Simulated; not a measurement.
# Cl_O-B_Sn in SnO2 (P4_2/mnm), charge 0

One charge state (0) of a complex in SnO2 (P4_2/mnm), run in a cell of 72 host atoms with 1 O and 1 Sn taken out and 1 Cl and 1 B put in.

Program: an electronic-structure code. Level of theory: plane-wave PAW DFT, r2SCAN; relaxation and single points of a defect supercell. Results are calculated unless marked as measured.

### Step 1. Set-up

The cell holds 72 atoms: 23 Sn, 47 O, 1 B and 1 Cl. Its edges and angles: a = 9.516 Å, b = 9.516 Å, c = 9.602 Å, α = 90.0°, β = 90.0°, γ = 90.0°. It derives from SnO2 (space group P4_2/mnm). Nearest the centre at fractional (0.326, 0.674, 0.500): B25 at 1.03 Å, Cl28 at 1.03 Å, O30 at 2.31 Å, O29 at 2.31 Å, O35 at 2.31 Å, O36 at 2.31 Å, Sn62 at 2.83 Å, Sn68 at 2.83 Å.

Known beforehand: the electronic dielectric constant, (4.60, 4.60, 4.91), and the static one, (13.48, 13.48, 10.42), from a response run on this crystal (DFPT, PBEsol) at that run's own cell.

The cell's shortest repeat is 9.5 Å.

### Step 2. Relaxation, r2SCAN

Random displacements of about 0.05 Å break the site symmetry at the start, so that the relaxation can reach a distorted minimum if there is one. Forces are taken at one point at (¼, ¼, ¼).

Input file q0.relax/input.yaml:

```yaml
crystal:
  lattice:
    - [9.51550307, 0.0, 0.0]
    - [0.0, 9.51550307, 0.0]
    - [0.0, 0.0, 9.60204439]
  atoms:
    - { symbol: Sn, position: [0.25, 0.25, 0.16666667] }
    - { symbol: Sn, position: [0.0, 0.0, 0.0] }
    - { symbol: O, position: [0.09702862, 0.40297138, 0.16666667] }
    - { symbol: O, position: [0.40297138, 0.09702862, 0.16666667] }
    - { symbol: O, position: [0.15297138, 0.15297138, 0.0] }
    - { symbol: O, position: [0.34702862, 0.34702862, 0.0] }
    - { symbol: Sn, position: [0.25, 0.25, 0.5] }
    - { symbol: Sn, position: [0.0, 0.0, 0.33333333] }
    - { symbol: O, position: [0.09702862, 0.40297138, 0.5] }
    - { symbol: O, position: [0.40297138, 0.09702862, 0.5] }
    - { symbol: O, position: [0.15297138, 0.15297138, 0.33333333] }
    - { symbol: O, position: [0.34702862, 0.34702862, 0.33333333] }
    - { symbol: Sn, position: [0.25, 0.25, 0.83333333] }
    - { symbol: Sn, position: [0.0, 0.0, 0.66666667] }
    - { symbol: O, position: [0.09702862, 0.40297138, 0.83333333] }
    - { symbol: O, position: [0.40297138, 0.09702862, 0.83333333] }
    - { symbol: O, position: [0.15297138, 0.15297138, 0.66666667] }
    - { symbol: O, position: [0.34702862, 0.34702862, 0.66666667] }
    - { symbol: Sn, position: [0.25, 0.75, 0.16666667] }
    - { symbol: Sn, position: [0.0, 0.5, 0.0] }
    - { symbol: O, position: [0.09702862, 0.90297138, 0.16666667] }
    - { symbol: O, position: [0.40297138, 0.59702862, 0.16666667] }
    - { symbol: O, position: [0.15297138, 0.65297138, 0.0] }
    - { symbol: O, position: [0.34702862, 0.84702862, 0.0] }
    - { symbol: B, position: [0.25, 0.75, 0.5] }
    - { symbol: Sn, position: [0.0, 0.5, 0.33333333] }
    - { symbol: O, position: [0.09702862, 0.90297138, 0.5] }
    - { symbol: Cl, position: [0.40297138, 0.59702862, 0.5] }
    - { symbol: O, position: [0.15297138, 0.65297138, 0.33333333] }
    - { symbol: O, position: [0.34702862, 0.84702862, 0.33333333] }
    - { symbol: Sn, position: [0.25, 0.75, 0.83333333] }
    - { symbol: Sn, position: [0.0, 0.5, 0.66666667] }
    - { symbol: O, position: [0.09702862, 0.90297138, 0.83333333] }
    - { symbol: O, position: [0.40297138, 0.59702862, 0.83333333] }
    - { symbol: O, position: [0.15297138, 0.65297138, 0.66666667] }
    - { symbol: O, position: [0.34702862, 0.84702862, 0.66666667] }
    - { symbol: Sn, position: [0.75, 0.25, 0.16666667] }
    - { symbol: Sn, position: [0.5, 0.0, 0.0] }
    - { symbol: O, position: [0.59702862, 0.40297138, 0.16666667] }
    - { symbol: O, position: [0.90297138, 0.09702862, 0.16666667] }
    - { symbol: O, position: [0.65297138, 0.15297138, 0.0] }
    - { symbol: O, position: [0.84702862, 0.34702862, 0.0] }
    - { symbol: Sn, position: [0.75, 0.25, 0.5] }
    - { symbol: Sn, position: [0.5, 0.0, 0.33333333] }
    - { symbol: O, position: [0.59702862, 0.40297138, 0.5] }
    - { symbol: O, position: [0.90297138, 0.09702862, 0.5] }
    - { symbol: O, position: [0.65297138, 0.15297138, 0.33333333] }
    - { symbol: O, position: [0.84702862, 0.34702862, 0.33333333] }
    - { symbol: Sn, position: [0.75, 0.25, 0.83333333] }
    - { symbol: Sn, position: [0.5, 0.0, 0.66666667] }
    - { symbol: O, position: [0.59702862, 0.40297138, 0.83333333] }
    - { symbol: O, position: [0.90297138, 0.09702862, 0.83333333] }
    - { symbol: O, position: [0.65297138, 0.15297138, 0.66666667] }
    - { symbol: O, position: [0.84702862, 0.34702862, 0.66666667] }
    - { symbol: Sn, position: [0.75, 0.75, 0.16666667] }
    - { symbol: Sn, position: [0.5, 0.5, 0.0] }
    - { symbol: O, position: [0.59702862, 0.90297138, 0.16666667] }
    - { symbol: O, position: [0.90297138, 0.59702862, 0.16666667] }
    - { symbol: O, position: [0.65297138, 0.65297138, 0.0] }
    - { symbol: O, position: [0.84702862, 0.84702862, 0.0] }
    - { symbol: Sn, position: [0.75, 0.75, 0.5] }
    - { symbol: Sn, position: [0.5, 0.5, 0.33333333] }
    - { symbol: O, position: [0.59702862, 0.90297138, 0.5] }
    - { symbol: O, position: [0.90297138, 0.59702862, 0.5] }
    - { symbol: O, position: [0.65297138, 0.65297138, 0.33333333] }
    - { symbol: O, position: [0.84702862, 0.84702862, 0.33333333] }
    - { symbol: Sn, position: [0.75, 0.75, 0.83333333] }
    - { symbol: Sn, position: [0.5, 0.5, 0.66666667] }
    - { symbol: O, position: [0.59702862, 0.90297138, 0.83333333] }
    - { symbol: O, position: [0.90297138, 0.59702862, 0.83333333] }
    - { symbol: O, position: [0.65297138, 0.65297138, 0.66666667] }
    - { symbol: O, position: [0.84702862, 0.84702862, 0.66666667] }
  host:
    repeats: [2, 2, 3]
    atoms:
      - { symbol: Sn, position: [0.5, 0.5, 0.5] }
      - { symbol: Sn, position: [0.0, 0.0, 0.0] }
      - { symbol: O, position: [0.19405723, 0.80594277, 0.5] }
      - { symbol: O, position: [0.80594277, 0.19405723, 0.5] }
      - { symbol: O, position: [0.30594277, 0.30594277, 0.0] }
      - { symbol: O, position: [0.69405723, 0.69405723, 0.0] }
basis:
  ecutwfc: 500
  xc_grid: 2
hamiltonian:
  xc: r2scan
  pseudopotentials: { kind: paw, paw: { folder: soft_1 } }
kpoints:
  mp_grid: { grid: [1, 1, 1], shift: [0.25, 0.25, 0.25] }
scf:
  occupations: { method: fixed }
  max_iter: 80
output:
  forces: true
  charged_corrections:
    epsilon: [4.6, 4.6, 4.91]
    static_epsilon: [13.48, 13.48, 10.42]
    defect_position: [0.326486, 0.673514, 0.5]
relax:
  f_tol: 0.02
  max_steps: 80
  random_displacement: { amplitude: 0.05, seed: 9150 }
checkpoint:
  write: "../q0.relax.run"
  compress: false
  write_wavefunctions: true
  write_every: 100000
```

On the command line:

```console
$ dft run input.yaml --threads 4 --pin off --max-ram 15073MiB --backend cpu --events-out ev --progress --plain --runs-dir out
```

Numbers of over 12 decimals in the logs are rounded to 6 here.

Output:

```text
[... repeated set-up lines and file paths are left out, and long positions are rounded to six places ...]
Engine: dft, aarch64-unknown-linux-gnu
Pseudopotentials: kind: paw
Pseudopotential: Sn, paw, valence charge 14, recommended cutoff 500 eV (meta_gga), soft_1/Sn.paw
Pseudopotential: O, paw, valence charge 6, recommended cutoff 500 eV (meta_gga), soft_1/O.paw
Pseudopotential: B, paw, valence charge 3, recommended cutoff 500 eV (meta_gga), soft_1/B.paw
Pseudopotential: Cl, paw, valence charge 7, recommended cutoff 500 eV (meta_gga), soft_1/Cl.paw
Functional definition: r2SCAN
  parameter k0 = 0.174
  parameter k1 = 0.065
  parameter a1 = 4.9479
  exchange = r2scan_x(k0 = k0, k1 = k1, a1 = a1)
  correlation = r2scan_c
Crystal: 72 atoms, lattice volume = 869.415 Å³
Basis set: ecut = 500 eV, 22119 PW (Γ), exchange–correlation on 144×144×144 points (8 copies of the dense FFT grid, shifted against one another)
Bands: 379, of which v1, the nominal top of the filled ones, is band 307 counted from 1 (306 counted from 0)
Symmetry: 1 space group operations
k-points: 1
Non-local potential: Sn, projectors of the file, l = 0: 2, l = 1: 2, l = 2: 2, l = 3: 1
Non-local potential: O, projectors of the file, l = 0: 2, l = 1: 2, l = 2: 1
Non-local potential: B, projectors of the file, l = 0: 2, l = 1: 2, l = 2: 1
Non-local potential: Cl, projectors of the file, l = 0: 2, l = 1: 2, l = 2: 1
PAW form: soft (Blöchl's): semilocal exchange-correlation on the pseudo side does not see the compensation charge
PAW frozen core: Sn, regenerated for the run's functional (the file was generated under x = pbe(κ = 0.804, μ = 0.219515), c = pbe(β = 0.066725))
PAW frozen core: O, regenerated for the run's functional (the file was generated under x = pbe(κ = 0.804, μ = 0.219515), c = pbe(β = 0.066725))
PAW frozen core: B, regenerated for the run's functional (the file was generated under x = pbe(κ = 0.804, μ = 0.219515), c = pbe(β = 0.066725))
PAW frozen core: Cl, regenerated for the run's functional (the file was generated under x = pbe(κ = 0.804, μ = 0.219515), c = pbe(β = 0.066725))
PAW one-centre angular grid: Sn, 590 points (default); XC on 160 Gauss nodes
PAW one-centre angular grid: O, 302 points (default); XC on 160 Gauss nodes
PAW one-centre angular grid: B, 302 points (default); XC on 223 of its mesh's 2233 points in the sphere
PAW one-centre angular grid: Cl, 302 points (default); XC on 160 Gauss nodes
Initial density: superposition of atomic densities (chi_scale 0.1, normalization cell, long waves kept (reshape's long-wave potential 0.22 eV rms))
Initial wavefunctions: pseudopotential atomic-orbital guess
Functional: x = r2scan, c = r2scan; τ floored in thin density (d = 2e-4 eV/Å³)
SCF iter   1: F=—  HF=-166858.838227 eV  |F-HF|=—  |Δ(HF+E_count)|=         —  Δρ=8.50e-2  dr2=5.78e1  dr2_τ=6.24e0  ethr=3.10e-3  ⟨swp⟩=4.0  Hψ=1217  notcnv=0  defer=69
preconditioner: auto → Resta (q_TF=auto, 2.575 Å⁻¹)  ε∞=3.2  [insulator: Δε(μ)=2.136 eV  Ē_g=20.902 eV  n_scr=250 (ndim 8)  ℏωp=31.2 eV  f_vac=0.000  ε∞_Penn≈3.2]
SCF iter   2: F=—  HF=-166851.583407 eV  |F-HF|=—  |Δ(HF+E_count)|=    7.25e0  Δρ=4.12e-2  dr2=8.27e0  dr2_τ=8.86e-1  ethr=3.10e-3  ⟨swp⟩=3.0  Hψ=608  notcnv=0  defer=70
SCF iter   3: F=—  HF=-166852.807503 eV  |F-HF|=—  |Δ(HF+E_count)|=    1.22e0  Δρ=1.43e-2  dr2=1.35e0  dr2_τ=9.95e-2  ethr=1.35e-3  ⟨swp⟩=3.0  Hψ=459  notcnv=0  defer=70
SCF iter   4: F=—  HF=-166852.931773 eV  |F-HF|=—  |Δ(HF+E_count)|=   1.24e-1  Δρ=3.67e-3  dr2=7.03e-2  dr2_τ=1.16e-2  ethr=2.20e-4  ⟨swp⟩=3.0  Hψ=503  notcnv=0  defer=70
SCF iter   5: F=—  HF=-166852.948130 eV  |F-HF|=—  |Δ(HF+E_count)|=   1.64e-2  Δρ=1.64e-3  dr2=1.76e-2  dr2_τ=2.40e-3  ethr=1.15e-5  ⟨swp⟩=3.0  Hψ=581  notcnv=0  defer=70
SCF iter   6: F=—  HF=-166852.946763 eV  |F-HF|=—  |Δ(HF+E_count)|=   1.37e-3  Δρ=5.43e-4  dr2=1.52e-3  dr2_τ=1.82e-4  ethr=2.87e-6  ⟨swp⟩=2.0  Hψ=484  notcnv=0  defer=70
SCF iter   7: F=—  HF=-166852.948655 eV  |F-HF|=—  |Δ(HF+E_count)|=   1.89e-3  Δρ=2.26e-4  dr2=3.44e-4  dr2_τ=3.99e-5  ethr=2.47e-7  ⟨swp⟩=2.0  Hψ=506  notcnv=0  defer=70
SCF iter   8: F=—  HF=-166852.948616 eV  |F-HF|=—  |Δ(HF+E_count)|=   3.87e-5  Δρ=4.48e-5  dr2=1.26e-5  dr2_τ=1.24e-6  ethr=5.61e-8  ⟨swp⟩=2.0  Hψ=486  notcnv=0  defer=70
SCF iter   9: F=-166852.948620 eV  HF=-166852.948621 eV  |F-HF|=1.33e-6  |Δ(HF+E_count)|=   5.31e-6  Δρ=1.79e-5  dr2=2.39e-6  dr2_τ=2.60e-7  ethr=1.63e-9  ⟨swp⟩=4.0  Hψ=1152  notcnv=0
SCF 1 converged in 9 iterations: F = -166852.948620 eV  dr2 = 2.39e-6
  greatest PAW one-centre occupation: 0.995 electrons in one spin orbital (limit 2), on the Sn atom at site 1 (counted from 0), in its partial waves of l = 2
relax step   1: F+E_penalty+E_count = -166852.94862000 eV  Δ(F+E_penalty+E_count) = +0.000e0 eV  max|allowed force component| = 7.131e0 eV/Å  Δτ_max = 0.0000 Å  (9 SCF iters, dr2 threshold 1.00e-5 eV, accepted)
[... the SCF cycles and remarks between the steps are left out from here to the last step ...]
relax step   2: F+E_penalty+E_count = -166858.03753468 eV  Δ(F+E_penalty+E_count) = -5.089e0 eV  max|allowed force component| = 2.217e0 eV/Å  Δτ_max = 0.1946 Å  (7 SCF iters, dr2 threshold 1.00e-4 eV, accepted)
relax step   3: F+E_penalty+E_count = -166859.66805223 eV  Δ(F+E_penalty+E_count) = -1.631e0 eV  max|allowed force component| = 2.775e0 eV/Å  Δτ_max = 0.1775 Å  (6 SCF iters, dr2 threshold 1.00e-4 eV, accepted)
relax step   4: F+E_penalty+E_count = -166860.93637040 eV  Δ(F+E_penalty+E_count) = -1.268e0 eV  max|allowed force component| = 2.193e0 eV/Å  Δτ_max = 0.1948 Å  (6 SCF iters, dr2 threshold 1.00e-4 eV, accepted)
relax step   5: F+E_penalty+E_count = -166861.63366615 eV  Δ(F+E_penalty+E_count) = -6.973e-1 eV  max|allowed force component| = 1.834e0 eV/Å  Δτ_max = 0.1953 Å  (6 SCF iters, dr2 threshold 1.00e-4 eV, accepted)
relax step   6: F+E_penalty+E_count = -166862.23548900 eV  Δ(F+E_penalty+E_count) = -6.018e-1 eV  max|allowed force component| = 1.587e0 eV/Å  Δτ_max = 0.2000 Å  (6 SCF iters, dr2 threshold 1.00e-4 eV, accepted)
relax step   7: F+E_penalty+E_count = -166862.74634418 eV  Δ(F+E_penalty+E_count) = -5.109e-1 eV  max|allowed force component| = 8.423e-1 eV/Å  Δτ_max = 0.1950 Å  (6 SCF iters, dr2 threshold 1.00e-4 eV, accepted)
relax step   8: F+E_penalty+E_count = -166862.97396187 eV  Δ(F+E_penalty+E_count) = -2.276e-1 eV  max|allowed force component| = 3.383e-1 eV/Å  Δτ_max = 0.2000 Å  (7 SCF iters, dr2 threshold 1.00e-4 eV, accepted)
relax step   9: F+E_penalty+E_count = -166863.03045735 eV  Δ(F+E_penalty+E_count) = -5.650e-2 eV  max|allowed force component| = 2.542e-1 eV/Å  Δτ_max = 0.0891 Å  (6 SCF iters, dr2 threshold 1.85e-5 eV, accepted)
relax step  10: F+E_penalty+E_count = -166863.03691427 eV  Δ(F+E_penalty+E_count) = -6.457e-3 eV  max|allowed force component| = 6.395e-2 eV/Å  Δτ_max = 0.0182 Å  (5 SCF iters, dr2 threshold 1.04e-5 eV, accepted)
relax step  11: F+E_penalty+E_count = -166863.03772971 eV  Δ(F+E_penalty+E_count) = -8.154e-4 eV  max|allowed force component| = 5.605e-2 eV/Å  Δτ_max = 0.0067 Å  (7 SCF iters, accepted)
SCF iter   1: F=—  HF=-166863.036745 eV  |F-HF|=—  |Δ(HF+E_count)|=         —  Δρ=2.08e-4  dr2=2.03e-4  dr2_τ=1.94e-3  ethr=3.49e-7  ⟨swp⟩=4.0  Hψ=843  notcnv=0  defer=70
SCF iter   2: F=—  HF=-166863.036892 eV  |F-HF|=—  |Δ(HF+E_count)|=   1.47e-4  Δρ=1.02e-4  dr2=4.55e-5  dr2_τ=3.52e-6  ethr=3.30e-8  ⟨swp⟩=2.0  Hψ=717  notcnv=0  defer=69
SCF iter   3: F=—  HF=-166863.037972 eV  |F-HF|=—  |Δ(HF+E_count)|=   1.08e-3  Δρ=3.45e-5  dr2=6.88e-6  dr2_τ=1.04e-6  ethr=7.42e-9  ⟨swp⟩=2.0  Hψ=618  notcnv=0  defer=68
SCF iter   4: F=—  HF=-166863.037973 eV  |F-HF|=—  |Δ(HF+E_count)|=   1.32e-6  Δρ=1.31e-5  dr2=1.06e-6  dr2_τ=1.43e-7  ethr=1.12e-9  ⟨swp⟩=2.0  Hψ=565  notcnv=0  defer=68
SCF iter   5: F=—  HF=-166863.037973 eV  |F-HF|=—  |Δ(HF+E_count)|=   1.97e-7  Δρ=4.02e-6  dr2=1.17e-7  dr2_τ=1.41e-8  ethr=1.72e-10  ⟨swp⟩=2.0  Hψ=501  notcnv=0  defer=68
SCF iter   6: F=-166863.037973 eV  HF=-166863.037973 eV  |F-HF|=8.82e-9  |Δ(HF+E_count)|=   2.52e-8  Δρ=1.90e-6  dr2=2.36e-8  dr2_τ=3.37e-9  ethr=1.63e-11  ⟨swp⟩=5.0  Hψ=1149  notcnv=0
SCF 12 converged in 6 iterations: F = -166863.037973 eV  dr2 = 2.36e-8
relax step  12: F+E_penalty+E_count = -166863.03797349 eV  Δ(F+E_penalty+E_count) = -2.438e-4 eV  max|allowed force component| = 5.312e-3 eV/Å  Δτ_max = 0.0028 Å  (6 SCF iters, accepted)
NSCF: frozen V_eff on 1 k-points
the band table was solved once a step of the walk had ended and its energy, with any forces and stress, was formed, with the checks that follow a solve (1661 applications of the Hamiltonian). They found nothing against the state; [...]
iter 1 solved again at ethr=3.84e-12 eV; its pass at ethr=3.10e-3 eV (dr2=2.36e-8 eV) is discarded
SCF iter   1: F=—  HF=-166863.037973 eV  |F-HF|=—  |Δ(HF+E_count)|=         —  Δρ=1.90e-6  dr2=2.36e-8  dr2_τ=3.36e-9  ethr=3.84e-12  ⟨swp⟩=2.0  Hψ=1359  notcnv=0
SCF iter   2: F=-166863.037973 eV  HF=-166863.037973 eV  |F-HF|=1.75e-9  |Δ(HF+E_count)|=    0.00e0  Δρ=6.99e-7  dr2=3.47e-9  dr2_τ=6.62e-10  ethr=3.84e-12  ⟨swp⟩=4.0  Hψ=886  notcnv=0
SCF 13 converged in 2 iterations: F = -166863.037973 eV  dr2 = 3.47e-9
NSCF: frozen V_eff on 1 k-points
the band table was solved once a step of the walk had ended and its energy, with any forces and stress, was formed, with the checks that follow a solve (1206 applications of the Hamiltonian). They found nothing against the state; [...]
SCF converged after 2 iterations
Free energy (F): -166863.037973 eV
Harris-Foulkes:  -166863.037973 eV  (|F-HF|=1.75e-9)
Internal energy: -166863.037973 eV  (E = F + TS)
E sigma→0 (E₀):  -166863.037973 eV
Fermi energy:    9.187022 eV
--- Per-component energies (eV) ---
  E_band       = -1956.420500
  E_kinetic    = 12120.471972
  E_local      = -38110.990254  (includes V_loc(G=0)·N_el)
  E_nonlocal   = 5818.102687
  E_hartree    = 17324.274430
  E_xc         = -6104.661339
  E_vxc        = -6894.166277  (∫ρ·V_xc dr)
  E_paw        = -109704.449805  (= ΣΔE_a)
  E_vpaw       = -9969.024107  (= ΣTr[D̂ρ^β])
  E_aug_tail   = 0.014774  (compensation charges beyond the density's cutoff)
  E_vtau       = 430.621321  (kinetic-family band-sum trace: ∫τ·v_τ [+ j·A + Jᵃ·Aᵃ] dr)
  E_ewald      = -48221.056746
  E_core_change = 15.256306  (= ΣΔE_core)
  E_smearing   = -0.000000  (= −TS)
  E_closure    = -0.000000  (closes the sum)
  Σ components = -166863.037973   (vs F -166863.037973, Δ=0.00e0)
--- Forces (eV/Å), atoms counted from 1 ---
  atom   1  Sn     0.00052828     0.00164492    -0.00174854
  atom   2  Sn    -0.00198707     0.00251147    -0.00281848
  [... 22 atoms left out ...]
  atom  25  B      0.00077005     0.00004814    -0.00313521
  [... 1 atom left out ...]
  atom  27  O      0.00058393    -0.00083362     0.00035821
  atom  28  Cl    -0.00067951     0.00030276     0.00533704
  atom  29  O      0.00086530     0.00052543     0.00437434
  atom  30  O     -0.00047125    -0.00181782     0.00527039
  [... 3 atoms left out ...]
  atom  34  O      0.00076448    -0.00005231     0.00155731
  atom  35  O     -0.00005453     0.00069972    -0.00000152
  atom  36  O     -0.00059228     0.00312581     0.00214636
  [... 25 atoms left out ...]
  atom  62  Sn     0.00414538    -0.00304904    -0.00526100
  [... 5 atoms left out ...]
  atom  68  Sn     0.00116000    -0.00109684     0.00082156
  [... 4 atoms left out ...]
  max |Σ_I F_I| component: 1.51e-3 eV/Å
--- Band table (eV) ---
  k-point 0: bands = ["-13.1012", "-13.0166", "-12.9493", "-12.9206", [... 371 left out ...] "20.5278", "20.6136", "20.6768", "20.7482"]
--- Relaxed structure (12 steps of the walk, 12 accepted, 0 SCFs on fresh bases) ---
  F+E_penalty+E_count = -166863.03797349 eV   max|allowed force component| = 5.312e-3 eV/Å
  atoms:
    - { symbol: Sn, position: [0.250579, 0.250635, 0.167667] }
    - { symbol: Sn, position: [0.001303, -0.000766, -0.003380] }
    [... 22 atoms left out ...]
    - { symbol: B, position: [0.194113, 0.806518, 0.405446] }
    [... 1 atom left out ...]
    - { symbol: O, position: [0.107377, 0.893181, 0.481368] }
    - { symbol: Cl, position: [0.380624, 0.620186, 0.504637] }
    - { symbol: O, position: [0.144859, 0.684651, 0.337074] }
    - { symbol: O, position: [0.315922, 0.855768, 0.337021] }
    [... 3 atoms left out ...]
    - { symbol: O, position: [0.408362, 0.592110, 0.833111] }
    - { symbol: O, position: [0.140255, 0.654244, 0.674129] }
    - { symbol: O, position: [0.346519, 0.859806, 0.673835] }
    [... 25 atoms left out ...]
    - { symbol: Sn, position: [0.508865, 0.491686, 0.329628] }
    [... 5 atoms left out ...]
    - { symbol: Sn, position: [0.512349, 0.488222, 0.676582] }
    [... 4 atoms left out ...]
```

It took 5.5 min on 4 threads of Arm Neoverse V2, shared host; peak memory 2.4 GiB.

Step by step:

```tsv
step	energy less that of the first step (eV)	largest force component (eV/Å)
1	0.0000	7.1312
2	-5.0889	2.2166
3	-6.7194	2.7748
4	-7.9878	2.1933
5	-8.6850	1.8343
6	-9.2869	1.5873
7	-9.7977	0.8423
8	-10.0253	0.3383
9	-10.0818	0.2542
10	-10.0883	0.0640
11	-10.0891	0.0561
12	-10.0894	0.0053
```

The atoms that moved most (Å, from the sites as typed, ahead of the random displacement, the mean shift of all atoms taken out):

```tsv
atom	dx	dy	dz	length
B25	-0.533	0.534	-0.902	1.176
O29	-0.078	0.297	0.042	0.310
O30	-0.297	0.079	0.041	0.310
Cl28	-0.214	0.216	0.050	0.308
O27	0.097	-0.097	-0.173	0.221
Sn68	0.116	-0.116	0.101	0.193
Sn31	0.029	-0.029	-0.145	0.151
O35	-0.122	0.008	0.078	0.145
```

The largest force component ends at 0.0053 eV/Å, within the tolerance of 0.02 eV/Å. The energy fell by 10.09 eV, counted from the randomly displaced start.

Neighbours of the ideal centre at the end:

```tsv
atom	distance (Å)
Cl28	0.724
B25	2.003
O29	2.334
O30	2.338
O36	2.442
O35	2.443
Sn62	2.946
O27	2.958
```

Among the atoms that came to bonding distance: O27–B25 1.38 Å (from 2.06); O29–B25 1.41 Å (from 2.07); O30–B25 1.41 Å (from 2.07).

[end of part 1 of 2]

[Logs are printed without paths, hosts, clocks, repeated set-up lines and the standing remarks that a program may print on its own settings, such as how far it seeks lower states.]

[Hosts, paths, dates, database ids (printed as entryN), source tags and the programs' standing remarks are cut or masked in the printed files.]

[A defect's name tells the site on which it was built; relaxed atoms can leave that site.]

[For some hosts the program warned that the k-mesh of the response run may be too coarse for force constants and the static dielectric constant; such warnings are not shown here.]
